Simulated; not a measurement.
Cd5B3ClO9 (Cm), computed twice by G0W0.

The structure is monoclinic, space group Cm (No. 8). Conventional cell: a = 8.172 Å, b = 16.061 Å, c = 3.474 Å, α = 90.00°, β = 99.29°, γ = 90.00°. Nearest to Cd lie 5 O at 2.19 to 2.37 Å and 1 Cl at 2.56 Å. Cd has 6 O at 2.30 to 2.67 Å nearest. Cd has 4 O at 2.17 to 2.36 Å and 2 Cl at 2.57 to 2.61 Å nearest. B has 3 O at 1.38 Å nearest. B has 3 O at 1.38 to 1.40 Å nearest. Nearest to Cl lie 4 Cd at 2.56 to 2.61 Å. Farther neighbours and most contacts between anions are not listed.

```cif
data_structure
_symmetry_space_group_name_H-M 'P 1'
_symmetry_Int_Tables_number 1
_cell_length_a 9.0102
_cell_length_b 9.0102
_cell_length_c 3.4741
_cell_angle_alpha 94.200
_cell_angle_beta 94.200
_cell_angle_gamma 126.065
_cell_volume 225.00
loop_
_atom_site_label
_atom_site_type_symbol
_atom_site_fract_x
_atom_site_fract_y
_atom_site_fract_z
_atom_site_occupancy
Cd1 Cd 0.99039 0.73426 0.56627 1
Cd2 Cd 0.73426 0.99039 0.56627 1
Cd3 Cd 0.31139 0.66300 0.91245 1
Cd4 Cd 0.66300 0.31139 0.91245 1
Cd5 Cd 0.28718 0.28718 0.31026 1
B6 B 0.62106 0.62106 0.97376 1
B7 B 0.97208 0.36890 0.33700 1
B8 B 0.36890 0.97208 0.33700 1
Cl9 Cl 0.04919 0.04919 0.71182 1
O10 O 0.77598 0.62358 0.01935 1
O11 O 0.62358 0.77598 0.01935 1
O12 O 0.45023 0.45023 0.87450 1
O13 O 0.16184 0.45526 0.34677 1
O14 O 0.45526 0.16184 0.34677 1
O15 O 0.19664 0.83603 0.12522 1
O16 O 0.83603 0.19664 0.12522 1
O17 O 0.91204 0.45341 0.55496 1
O18 O 0.45341 0.91204 0.55496 1
```

Geometry: measured cell, ions relaxed with PBE. The runs that relaxed it are not among those shown.

The first (start PBE, 2×2×4 mesh, 169 empty bands, screening to 48 eV, PAW set soft_1 files; 1 × NVIDIA H100 80GB HBM3 (shared by 6 runs) with 2 threads of AMD EPYC 7R13 (Zen 3), shared host) gave, on its mesh: starting gap 1.98 eV, G0W0 gap 3.40 eV, RPA ε∞ (mean) 3.80, 21 s.

The second changes empty bands from 169 to 480 and screening cutoff (eV) from 48 to 96. What does it give?

It gave: starting gap 1.98 eV, G0W0 gap 3.35 eV, RPA ε∞ (mean) 3.79, 36 s. The G0W0 gap moves by −0.05 eV, +0.00 eV from the start and −0.05 eV from the correction. Σc changes by −0.16 eV at the valence top and −0.21 eV at the conduction bottom, and Σx − Vxc between them by +0.00 eV.

Limits: not at the basis limit; d shell near the gap, gap tends to lie low; no spin-orbit coupling; coarse k mesh.

[Paths, hosts, dates, memory and timing lines, banners, echoed tables and standing remarks are left out of the program output.]

[Logs are printed without paths, hosts, clocks, repeated set-up lines and the standing remarks that a program may print on its own settings, such as how far it seeks lower states.]

[Runs of the session that timed out or met a known fault of the program may be left out.]

[Cells called generated may have been cut or substituted from an entry of the Crystallography Open Database or the Materials Project.]

[Hosts, paths, dates, database ids (printed as entryN), source tags and the programs' standing remarks are cut or masked in the printed files.]
